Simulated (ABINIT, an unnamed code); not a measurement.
# Quasiparticle gap of MgS (Niningerite) in ABINIT, part 2 of 3

How does a plane-wave GW calculation on MgS (Niningerite) run from the first input to the gap?

ABINIT 10.8.3.22 (patched build); LDA and many-body steps on it, plane waves. Known limits of the many-body steps: not at the basis limit; coarse k mesh.

So far. Step 2 (Ground state): The gap is indirect, with the least direct gap 0.92 eV higher.

**3. Bands along the symmetry lines**

Level of this step: DFT, LDA, plane waves, norm-conserving pseudopotentials (ABINIT).

Levels along a band path, at the cheap level, show where the edges lie and whether the meshes to come will hold them.

run.abi

```
acell 3*1.0 Angstrom
rprim 
  0.000000000000 2.601650000000 2.601650000000
  2.601650000000 0.000000000000 2.601650000000
  2.601650000000 2.601650000000 0.000000000000
ntypat 2
znucl 12 16
natom 2
typat 1 2
xred 
  0.000000000000 0.000000000000 0.000000000000
  0.500000000000 0.500000000000 0.500000000000
pp_dirpath "pseudos"
pseudos "Mg.upf, S.upf"
ecut 38
iscf -2
irdden 1
kptopt 0
nkpt 50
kpt 
  0.00000000 0.00000000 0.00000000
  0.06250000 0.00000000 0.06250000
  0.12500000 0.00000000 0.12500000
  0.18750000 0.00000000 0.18750000
  0.25000000 0.00000000 0.25000000
  0.31250000 0.00000000 0.31250000
  0.37500000 0.00000000 0.37500000
  0.43750000 0.00000000 0.43750000
  0.50000000 0.00000000 0.50000000
  0.51562500 0.03125000 0.51562500
  0.53125000 0.06250000 0.53125000
  0.54687500 0.09375000 0.54687500
  0.56250000 0.12500000 0.56250000
  0.57812500 0.15625000 0.57812500
  0.59375000 0.18750000 0.59375000
  0.60937500 0.21875000 0.60937500
  0.62500000 0.25000000 0.62500000
  0.37500000 0.37500000 0.75000000
  0.32812500 0.32812500 0.65625000
  0.28125000 0.28125000 0.56250000
  0.23437500 0.23437500 0.46875000
  0.18750000 0.18750000 0.37500000
  0.14062500 0.14062500 0.28125000
  0.09375000 0.09375000 0.18750000
  0.04687500 0.04687500 0.09375000
  0.00000000 0.00000000 0.00000000
  0.06250000 0.06250000 0.06250000
  0.12500000 0.12500000 0.12500000
  0.18750000 0.18750000 0.18750000
  0.25000000 0.25000000 0.25000000
  0.31250000 0.31250000 0.31250000
  0.37500000 0.37500000 0.37500000
  0.43750000 0.43750000 0.43750000
  0.50000000 0.50000000 0.50000000
  0.50000000 0.46875000 0.53125000
  0.50000000 0.43750000 0.56250000
  0.50000000 0.40625000 0.59375000
  0.50000000 0.37500000 0.62500000
  0.50000000 0.34375000 0.65625000
  0.50000000 0.31250000 0.68750000
  0.50000000 0.28125000 0.71875000
  0.50000000 0.25000000 0.75000000
  0.50000000 0.21875000 0.71875000
  0.50000000 0.18750000 0.68750000
  0.50000000 0.15625000 0.65625000
  0.50000000 0.12500000 0.62500000
  0.50000000 0.09375000 0.59375000
  0.50000000 0.06250000 0.56250000
  0.50000000 0.03125000 0.53125000
  0.50000000 0.00000000 0.50000000
istwfk *1
nband 15
nbdbuf 2
tolwfr 1e-08
nstep 40
prtwf 0
prtvol 0
indata_prefix "in"
outdata_prefix "out"
tmpdata_prefix "tmp"
```

On the command line:

```
abinit run.abi > log
```

Numbers of over 12 decimals in the logs are rounded to 6 here.

The program printed:

```text
.Version 10.8.3.22 of ABINIT. v10.8.2 released Aug 2026.

 Symmetries : space group Fm -3 m (#225); Bravais cF (face-center cubic)
[... echo of the input left out ...]
== DATASET  1 ==================================================================
-   mpi_nproc: 1, omp_nthreads: -1 (-1 if OMP is not activated)

--- !DatasetInfo
iteration_state: {dtset: 1, }
dimensions: {natom: 2, nkpt: 50, mband: 15, nsppol: 1, nspinor: 1, nspden: 1, mpw: 2698, }
cutoff_energies: {ecut:  38.0, pawecutdg:  -1.0, }
electrons: {nelect:   1.60000000E+01, charge:   0.00000000E+00, occopt:   1.00000000E+00, tsmear:   1.00000000E-02, }

 Real(R)+Recip(G) space primitive vectors, cartesian coordinates (Bohr,Bohr^-1):
 R(1)=  0.0000000  4.9164060  4.9164060  G(1)= -0.1017003  0.1017003  0.1017003
 R(2)=  4.9164060  0.0000000  4.9164060  G(2)=  0.1017003 -0.1017003  0.1017003
 R(3)=  4.9164060  4.9164060  0.0000000  G(3)=  0.1017003  0.1017003 -0.1017003
 Unit cell volume ucvol=  2.3766937E+02 bohr^3
 Angles (23,13,12)=  6.00000000E+01  6.00000000E+01  6.00000000E+01 degrees

 getcut: wavevector=  0.0000  0.0000  0.0000  ngfft=  40  40  40
         ecut(hartree)=     38.000   => boxcut(ratio)=   2.07320

--- Pseudopotential description ------------------------------------------------
- Mg Generated using ONCVPSP code by D. R. Hamann
- 12.00000  10.00000  180309                  znucl, zion, pspdat
12 -1012 1 -1 1510                            pspcod,pspxc,lmax,lloc,mmax
     nproj     2     2     0
  pspatm : epsatm=    9.23542517
         --- l  ekb(1:nproj) -->
             0    2.239033   -0.828749
             1   -6.545315   -2.523783
 pspatm: atomic psp has been read  and splines computed

- S Generated using ONCVPSP code by D. R. Hamann
- 16.00000   6.00000  180309                  znucl, zion, pspdat
12 -1012 2 -1 1132                            pspcod,pspxc,lmax,lloc,mmax
     nproj     2     2     2
  pspatm : epsatm=    8.64647033
         --- l  ekb(1:nproj) -->
             0    6.829465    0.577472
[...]
pspatm: atomic psp has been read  and splines computed

--------------------------------------------------------------------------------

================================================================================
 prteigrs : about to open file out_EIG
 Non-SCF case, kpt    1 (  0.00000  0.00000  0.00000), residuals and eigenvalues=
  7.21E-09  1.88E-09  2.51E-09  7.84E-09  5.38E-09  1.86E-09  3.23E-09  5.15E-09
  3.93E-09  1.90E-09  3.75E-09  7.07E-09  7.28E-09  5.56E-09  3.88E-04
 -2.5704E+00 -1.3727E+00 -1.3727E+00 -1.3727E+00 -3.1333E-01  1.5155E-01
  1.5155E-01  1.5155E-01  2.7930E-01  4.3940E-01  4.3940E-01  4.3940E-01
[...]
Non-SCF case, kpt    2 (  0.06250  0.00000  0.06250), residuals and eigenvalues=
  5.89E-09  2.17E-09  2.45E-09  8.63E-09  7.08E-09  7.61E-09  1.20E-09  5.42E-09
[...]
4.46E-09  2.57E-09  1.43E-09  2.25E-09  6.78E-09  6.00E-09  4.86E-09  8.67E-09
  8.64E-09  8.96E-09  3.88E-09  5.94E-09  3.02E-09  8.15E-08  3.96E-04
[...]
Non-SCF case, kpt   49 (  0.50000  0.03125  0.53125), residuals and eigenvalues=
[...]
Non-SCF case, kpt   50 (  0.50000  0.00000  0.50000), residuals and eigenvalues=
[...]
-2.5704E+00 -1.3729E+00 -1.3728E+00 -1.3728E+00 -2.5066E-01 -4.2354E-03
  8.9008E-02  8.9008E-02  2.4559E-01  3.0838E-01  5.8472E-01  6.1631E-01
[...]
--- !ResultsGS
iteration_state: {dtset: 1, }
comment   : Summary of ground state results
lattice_vectors:
- [  0.0000000,   4.9164060,   4.9164060, ]
- [  4.9164060,   0.0000000,   4.9164060, ]
- [  4.9164060,   4.9164060,   0.0000000, ]
lattice_lengths: [   6.95285,    6.95285,    6.95285, ]
lattice_angles: [ 60.000,  60.000,  60.000, ] # degrees, (23, 13, 12)
lattice_volume:   2.3766937E+02
convergence: {deltae:  0.000E+00, res2:  0.000E+00, residm:  9.977E-09, diffor:  0.000E+00, }
etotal    :  -7.04486377E+01
entropy   :   0.00000000E+00
fermie    :   1.51554438E-01
cartesian_stress_tensor: null
pressure_GPa: null
xred      :
- [  0.0000E+00,   0.0000E+00,   0.0000E+00, Mg]
- [  5.0000E-01,   5.0000E-01,   5.0000E-01,  S]
cartesian_forces: null
force_length_stats: {min: null, max: null, mean: null, }

 Integrated electronic density in atomic spheres:
 ------------------------------------------------
 Atom  Sphere_radius  Integrated_density
[...]
================================================================================

 ----iterations are completed or convergence reached----

 Mean square residual over all n,k,spin=   44.927E-10; max=  99.770E-10
 reduced coordinates (array xred) for    2 atoms
       0.000000000000      0.000000000000      0.000000000000
       0.500000000000      0.500000000000      0.500000000000

 cartesian coordinates (angstrom) at end:
    1      0.000000     0.000000     0.000000
    2      2.601650     2.601650     2.601650
 length scales=  1.889726125908  1.889726125908  1.889726125908 bohr
              =  1.000000000000  1.000000000000  1.000000000000 angstroms
 prteigrs : about to open file out_EIG
 Eigenvalues (hartree) for nkpt=  50  k points:
 kpt#   1, nband= 15, wtk=  1.00000, kpt=  0.0000  0.0000  0.0000 (reduced coord)
[...]
kpt#   2, nband= 15, wtk=  1.00000, kpt=  0.0625  0.0000  0.0625 (reduced coord)
[...]
kpt#   3, nband= 15, wtk=  1.00000, kpt=  0.1250  0.0000  0.1250 (reduced coord)
[...]
kpt#  49, nband= 15, wtk=  1.00000, kpt=  0.5000  0.0313  0.5313 (reduced coord)
  -2.57040   -1.37292   -1.37279   -1.37279   -0.25059   -0.00365    0.08742    0.08776
   0.24837    0.31120    0.58124    0.59714    0.63378    0.65013    0.72221
 kpt#  50, nband= 15, wtk=  1.00000, kpt=  0.5000  0.0000  0.5000 (reduced coord)
  -2.57040   -1.37292   -1.37280   -1.37280   -0.25066   -0.00424    0.08901    0.08901
   0.24559    0.30838    0.58472    0.61631    0.63321    0.63321    0.72230

== END DATASET(S) ==============================================================
================================================================================

 -outvars: echo values of variables after computation  --------
            nband          15
             nkpt          50
          spgroup         225
 [... the other variables as echoed above ...]

 Calculation completed.
```

This step gave:

```yaml
gap: 2.559 eV
k_of_the_valence_top: 0, 0, 0
k_of_the_conduction_bottom: 0.5, 0, 0.5
least_direct_gap: 3.476 eV
```

The gap is 2.559 eV, as in the run before at this level.

Electronic bands along the path, in eV, zero at the top of the highest filled band; v1 is the highest filled band, c1 the lowest empty one:

| point | v4 | v3 | v2 | v1 | c1 | c2 | c3 | c4 |
| --- | --- | --- | --- | --- | --- | --- | --- | --- |
| Γ | -12.65 | 0.00 | 0.00 | 0.00 | 3.48 | 7.83 | 7.83 | 7.83 |
| halfway | -11.90 | -2.59 | -0.98 | -0.98 | 4.80 | 5.50 | 8.02 | 10.02 |
| X | -10.94 | -4.24 | -1.70 | -1.70 | 2.56 | 4.27 | 11.79 | 12.65 |
| halfway | -10.93 | -4.11 | -2.28 | -1.62 | 3.01 | 4.91 | 11.02 | 11.15 |
| U | -10.94 | -3.74 | -3.24 | -1.37 | 3.71 | 6.57 | 9.51 | 9.92 |
| jump to K | -10.94 | -3.74 | -3.24 | -1.37 | 3.71 | 6.57 | 9.51 | 9.92 |
| halfway | -11.83 | -3.09 | -1.51 | -0.30 | 6.00 | 7.10 | 7.18 | 7.72 |
| Γ | -12.65 | 0.00 | 0.00 | 0.00 | 3.48 | 7.83 | 7.83 | 7.83 |
| halfway | -12.08 | -2.86 | -0.32 | -0.32 | 4.77 | 7.66 | 7.66 | 8.13 |
| L | -11.31 | -4.90 | -0.59 | -0.59 | 4.37 | 6.73 | 6.73 | 9.85 |
| halfway | -11.12 | -4.37 | -2.16 | -1.16 | 5.39 | 5.94 | 8.24 | 9.26 |
| W | -10.90 | -3.27 | -3.27 | -2.41 | 5.08 | 7.83 | 7.83 | 7.85 |
| halfway | -10.92 | -3.99 | -2.28 | -2.10 | 3.60 | 5.37 | 9.89 | 10.47 |
| X | -10.94 | -4.24 | -1.70 | -1.70 | 2.56 | 4.27 | 11.79 | 12.65 |

The electronic bands as a text plot (rows in eV, shown from -8.0 to 8.5 only):

```
    8.1 |++++ ++            ++   ++++++++++++         + ++++
    7.5 | +  +             +++++++++++  +++++++      +   + +
    6.8 |  ++             +     +++            ++++++   +   +
    6.1 |    +           +      +                   + ++
    5.4 |    +++        +     ++ ++                  ++++++  +
    4.7 |  ++ +++++   ++    ++     ++      ++++++ +++      ++ ++
    4.0 | +     ++ +++    ++         +  +++      +              +
    3.3 |+        +    +++            ++                     ++
    2.7 |          ++++                                        ++
    2.0 |
    1.3 |
    0.6 |
   -0.1 |****                   ***************
   -0.8 |  *****           ***** **      **    *******
   -1.5 |       ***********     *  **               ****        *
   -2.2 |    *        **      ** **        *          * ********
   -2.8 |     **        **  **  *           *          **  **
   -3.5 |       ***      *******             **         *****
   -4.2 |          ******                      *      **     ****
   -4.9 |                                       ******
   -5.6 |
   -6.3 |
   -7.0 |
   -7.7 |
         Γ           X  U|K            Γ         L        W     X
```

**4. Empty states on the mesh, 4×4×4 mesh, 43 bands**

The sums over transitions need many empty states on a uniform mesh; this step solves for them.

run.abi

```
acell 3*1.0 Angstrom
rprim 
  0.000000000000 2.601650000000 2.601650000000
  2.601650000000 0.000000000000 2.601650000000
  2.601650000000 2.601650000000 0.000000000000
ntypat 2
znucl 12 16
natom 2
typat 1 2
xred 
  0.000000000000 0.000000000000 0.000000000000
  0.500000000000 0.500000000000 0.500000000000
pp_dirpath "pseudos"
pseudos "Mg.upf, S.upf"
ecut 38
ngkpt 4 4 4
nshiftk 1
shiftk 0 0 0
kptopt 1
chksymbreak 0
iscf -2
irdden 1
istwfk *1
nband 43
nbdbuf 4
tolwfr 1e-09
nstep 60
prtvol 0
indata_prefix "in"
outdata_prefix "out"
tmpdata_prefix "tmp"
```

On the command line:

```
abinit run.abi > log
```

The program printed:

```text
.Version 10.8.3.22 of ABINIT. v10.8.2 released Aug 2026.

 Symmetries : space group Fm -3 m (#225); Bravais cF (face-center cubic)
[... echo of the input left out ...]
== DATASET  1 ==================================================================
-   mpi_nproc: 1, omp_nthreads: -1 (-1 if OMP is not activated)

--- !DatasetInfo
iteration_state: {dtset: 1, }
dimensions: {natom: 2, nkpt: 8, mband: 43, nsppol: 1, nspinor: 1, nspden: 1, mpw: 2698, }
cutoff_energies: {ecut:  38.0, pawecutdg:  -1.0, }
electrons: {nelect:   1.60000000E+01, charge:   0.00000000E+00, occopt:   1.00000000E+00, tsmear:   1.00000000E-02, }

 Real(R)+Recip(G) space primitive vectors, cartesian coordinates (Bohr,Bohr^-1):
 R(1)=  0.0000000  4.9164060  4.9164060  G(1)= -0.1017003  0.1017003  0.1017003
 R(2)=  4.9164060  0.0000000  4.9164060  G(2)=  0.1017003 -0.1017003  0.1017003
 R(3)=  4.9164060  4.9164060  0.0000000  G(3)=  0.1017003  0.1017003 -0.1017003
 Unit cell volume ucvol=  2.3766937E+02 bohr^3
 Angles (23,13,12)=  6.00000000E+01  6.00000000E+01  6.00000000E+01 degrees

 getcut: wavevector=  0.0000  0.0000  0.0000  ngfft=  40  40  40
         ecut(hartree)=     38.000   => boxcut(ratio)=   2.07320

--- Pseudopotential description ------------------------------------------------
- Mg Generated using ONCVPSP code by D. R. Hamann
- 12.00000  10.00000  180309                  znucl, zion, pspdat
12 -1012 1 -1 1510                            pspcod,pspxc,lmax,lloc,mmax
     nproj     2     2     0
  pspatm : epsatm=    9.23542517
         --- l  ekb(1:nproj) -->
             0    2.239033   -0.828749
             1   -6.545315   -2.523783
 pspatm: atomic psp has been read  and splines computed

- S Generated using ONCVPSP code by D. R. Hamann
- 16.00000   6.00000  180309                  znucl, zion, pspdat
12 -1012 2 -1 1132                            pspcod,pspxc,lmax,lloc,mmax
     nproj     2     2     2
  pspatm : epsatm=    8.64647033
         --- l  ekb(1:nproj) -->
             0    6.829465    0.577472
[...]
pspatm: atomic psp has been read  and splines computed

--------------------------------------------------------------------------------

================================================================================
 prteigrs : about to open file out_EIG
 Non-SCF case, kpt    1 (  0.00000  0.00000  0.00000), residuals and eigenvalues=
  5.31E-10  2.28E-10  6.10E-11  2.84E-10  5.47E-10  6.93E-11  1.71E-10  8.06E-10
  6.32E-11  3.92E-11  5.88E-10  8.92E-10  7.19E-11  4.52E-10  8.19E-10  1.55E-10
  2.51E-10  6.28E-10  6.93E-11  1.23E-10  2.17E-10  4.03E-10  3.22E-10  9.08E-10
[...]
-2.5704E+00 -1.3727E+00 -1.3727E+00 -1.3727E+00 -3.1333E-01  1.5155E-01
  1.5155E-01  1.5155E-01  2.7930E-01  4.3940E-01  4.3940E-01  4.3940E-01
  5.2736E-01  5.2736E-01  6.0606E-01  6.2675E-01  6.2675E-01  6.2675E-01
  9.1760E-01  1.0937E+00  1.0937E+00  1.0937E+00  1.2726E+00  1.2726E+00
  1.2808E+00  1.2808E+00  1.2808E+00  1.4289E+00  1.4289E+00  1.4289E+00
  1.4825E+00  1.4825E+00  1.6678E+00  1.6678E+00  1.6678E+00  1.7305E+00
  1.8818E+00  1.8818E+00  1.8818E+00  2.0013E+00  2.0023E+00  2.0047E+00
  2.0118E+00
 prteigrs : prtvol=0 or 1, do not print more k-points.

--- !ResultsGS
iteration_state: {dtset: 1, }
comment   : Summary of ground state results
lattice_vectors:
- [  0.0000000,   4.9164060,   4.9164060, ]
- [  4.9164060,   0.0000000,   4.9164060, ]
- [  4.9164060,   4.9164060,   0.0000000, ]
lattice_lengths: [   6.95285,    6.95285,    6.95285, ]
lattice_angles: [ 60.000,  60.000,  60.000, ] # degrees, (23, 13, 12)
lattice_volume:   2.3766937E+02
convergence: {deltae:  0.000E+00, res2:  0.000E+00, residm:  9.987E-10, diffor:  0.000E+00, }
etotal    :  -7.04486377E+01
entropy   :   0.00000000E+00
fermie    :   1.51554438E-01
cartesian_stress_tensor: null
pressure_GPa: null
xred      :
- [  0.0000E+00,   0.0000E+00,   0.0000E+00, Mg]
- [  5.0000E-01,   5.0000E-01,   5.0000E-01,  S]
cartesian_forces: null
force_length_stats: {min: null, max: null, mean: null, }

 Integrated electronic density in atomic spheres:
 ------------------------------------------------
 Atom  Sphere_radius  Integrated_density
[...]
================================================================================

 ----iterations are completed or convergence reached----

 Mean square residual over all n,k,spin=   39.407E-11; max=  99.872E-11
 reduced coordinates (array xred) for    2 atoms
[...]
0.500000000000      0.500000000000      0.500000000000

 cartesian coordinates (angstrom) at end:
    1      0.000000     0.000000     0.000000
    2      2.601650     2.601650     2.601650
 length scales=  1.889726125908  1.889726125908  1.889726125908 bohr
              =  1.000000000000  1.000000000000  1.000000000000 angstroms
 prteigrs : about to open file out_EIG
 Eigenvalues (hartree) for nkpt=   8  k points:
 kpt#   1, nband= 43, wtk=  0.01563, kpt=  0.0000  0.0000  0.0000 (reduced coord)
[...]
1.28077    1.28077    1.28077    1.42894    1.42894    1.42894    1.48253    1.48253
   1.66779    1.66779    1.66779    1.73049    1.88175    1.88175    1.88175    2.00131
   2.00227    2.00471    2.01180
 prteigrs : prtvol=0 or 1, do not print more k-points.

== END DATASET(S) ==============================================================
================================================================================

 -outvars: echo values of variables after computation  --------
            nband          43
             nkpt           8
          spgroup         225
 [... the other variables as echoed above ...]

 Calculation completed.
```

Numbers from this step:

```yaml
gap: 2.559 eV
k_of_the_valence_top: 0, 0, 0
k_of_the_conduction_bottom: 0.5, 0.5, 0
least_direct_gap: 3.476 eV
k_points_computed: 8
lowest_point_of_the_top_converged_band_above_the_valence_top: 44.17 eV
```

On this mesh the gap is 2.559 eV.

**5. Screening, 4×4×4 mesh, 39 bands, screening to 119.7 eV**

The RPA dielectric matrix is built and inverted for each q.

This step: RPA screening on LDA, plane waves, norm-conserving pseudopotentials.

run.abi, as its differences from that of step 4:

```diff
@@ -20,10 +20,11 @@
 chksymbreak 0
-iscf -2
-irdden 1
 istwfk *1
-nband 43
-nbdbuf 4
-tolwfr 1e-09
-nstep 60
-prtvol 0
+occopt 1
+irdwfk 1
+optdriver 3
+nband 39
+ecuteps 4.4
+inclvkb 2
+awtr 1
+symchi 1
 indata_prefix "in"
```

On the command line:

```
abinit run.abi > log
```

The program printed:

```text
.Version 10.8.3.22 of ABINIT. v10.8.2 released Aug 2026.

 Symmetries : space group Fm -3 m (#225); Bravais cF (face-center cubic)
[... echo of the input left out ...]
== DATASET  1 ==================================================================
-   mpi_nproc: 1, omp_nthreads: -1 (-1 if OMP is not activated)

--- !DatasetInfo
iteration_state: {dtset: 1, }
dimensions: {natom: 2, nkpt: 8, mband: 39, nsppol: 1, nspinor: 1, nspden: 1, mpw: 2698, }
cutoff_energies: {ecut:  38.0, pawecutdg:  -1.0, }
electrons: {nelect:   1.60000000E+01, charge:   0.00000000E+00, occopt:   1.00000000E+00, tsmear:   1.00000000E-02, }

 SCREENING: Calculation of the susceptibility and dielectric matrices

 Based on a program developped by R.W. Godby, V. Olevano, G. Onida, and L. Reining.
 Incorporated in ABINIT by V. Olevano, G.-M. Rignanese, and M. Torrent.
.Using double precision arithmetic ; gwpc =  8

[... cell and pseudopotentials left out ...]
--------------------------------------------------------------------------------

 ==== K-mesh for the wavefunctions ====
 Number of points in the irreducible wedge :     8
[... list of points left out ...]
 Together with 48 symmetry operations and time-reversal symmetry
 yields    64 points in the full Brillouin Zone.

 ==== Q-mesh for the screening function ====
 Number of points in the irreducible wedge :     8
[... list of points left out ...]
 Together with 48 symmetry operations and time-reversal symmetry
 yields    64 points in the full Brillouin Zone.

 setmesh: FFT mesh size selected  =    25x   25x   25
          total number of points  =        15625

 vcoul_init : cutoff-mode = AUXILIARY_FUNCTION
 q-points for optical limit:   1
     1)      0.000010    0.000020    0.000030

- screening: taking advantage of time-reversal symmetry
- Maximum band index for partially occupied states nbvw = 8
- Remaining bands to be divided among processors   nbcw = 31
- Number of bands treated by each node ~31

 Number of electrons calculated from density =   16.0000; Expected =   16.0000
 average of density, n =  0.067320
 r_s =    1.5249
 omega_plasma =   25.0282 [eV]

 calculating chi0 at frequencies [eV] :
  1    0.000000E+00    0.000000E+00
  2    0.000000E+00    2.502816E+01

--------------------------------------------------------------------------------
  q-point number  1        q = ( 0.000000, 0.000000, 0.000000) [r.l.u.]
--------------------------------------------------------------------------------
[... chi0 elements left out ...]
 For q-point:  0.000010 0.000020 0.000030
  dielectric constant =   6.5139
  dielectric constant without local fields =   7.5117

  Average fulfillment of the sum rule on Im[epsilon] for q-point    1 :     40.64  [%]
[... wings left out ...]
  q-point number  2        q = ( 0.250000, 0.000000, 0.000000) [r.l.u.]
--------------------------------------------------------------------------------
[... chi0 elements left out ...]
  Average fulfillment of the sum rule on Im[epsilon] for q-point    2 :     52.46  [%]

 [... 6 further q-points ...]
```

This step gave:

- ε∞ with local fields, on this mesh, along the program's q direction: 6.514
- the same without local fields: 7.512
- plasma frequency: 25.03 eV
- plane waves in the screening matrix: 113

Local fields lower ε∞ by 13 %. On a Γ-centred mesh this coarse the value itself is usually too large, while a short band sum pulls it down.

(Continued in part 3 of 3.)

[Paths, hosts, dates, memory and timing lines, banners, echoed tables and standing remarks are left out of the program output.]

[Logs are printed without paths, hosts, clocks, repeated set-up lines and the standing remarks that a program may print on its own settings, such as how far it seeks lower states.]

[Runs of the session that timed out or met a known fault of the program may be left out.]

[Hosts, paths, dates, database ids (printed as entryN), source tags and the programs' standing remarks are cut or masked in the printed files.]

[G0W0 gaps are taken among the corrected bands and points alone; a level outside them can change the order at an edge.]

[Where the unnamed code stands beside ABINIT at settings called matched, ABINIT's density can come from a denser mesh and the files from another edition; pairs whose starting gaps differed by over 0.03 eV were left out, so agreement reads better than it is.]
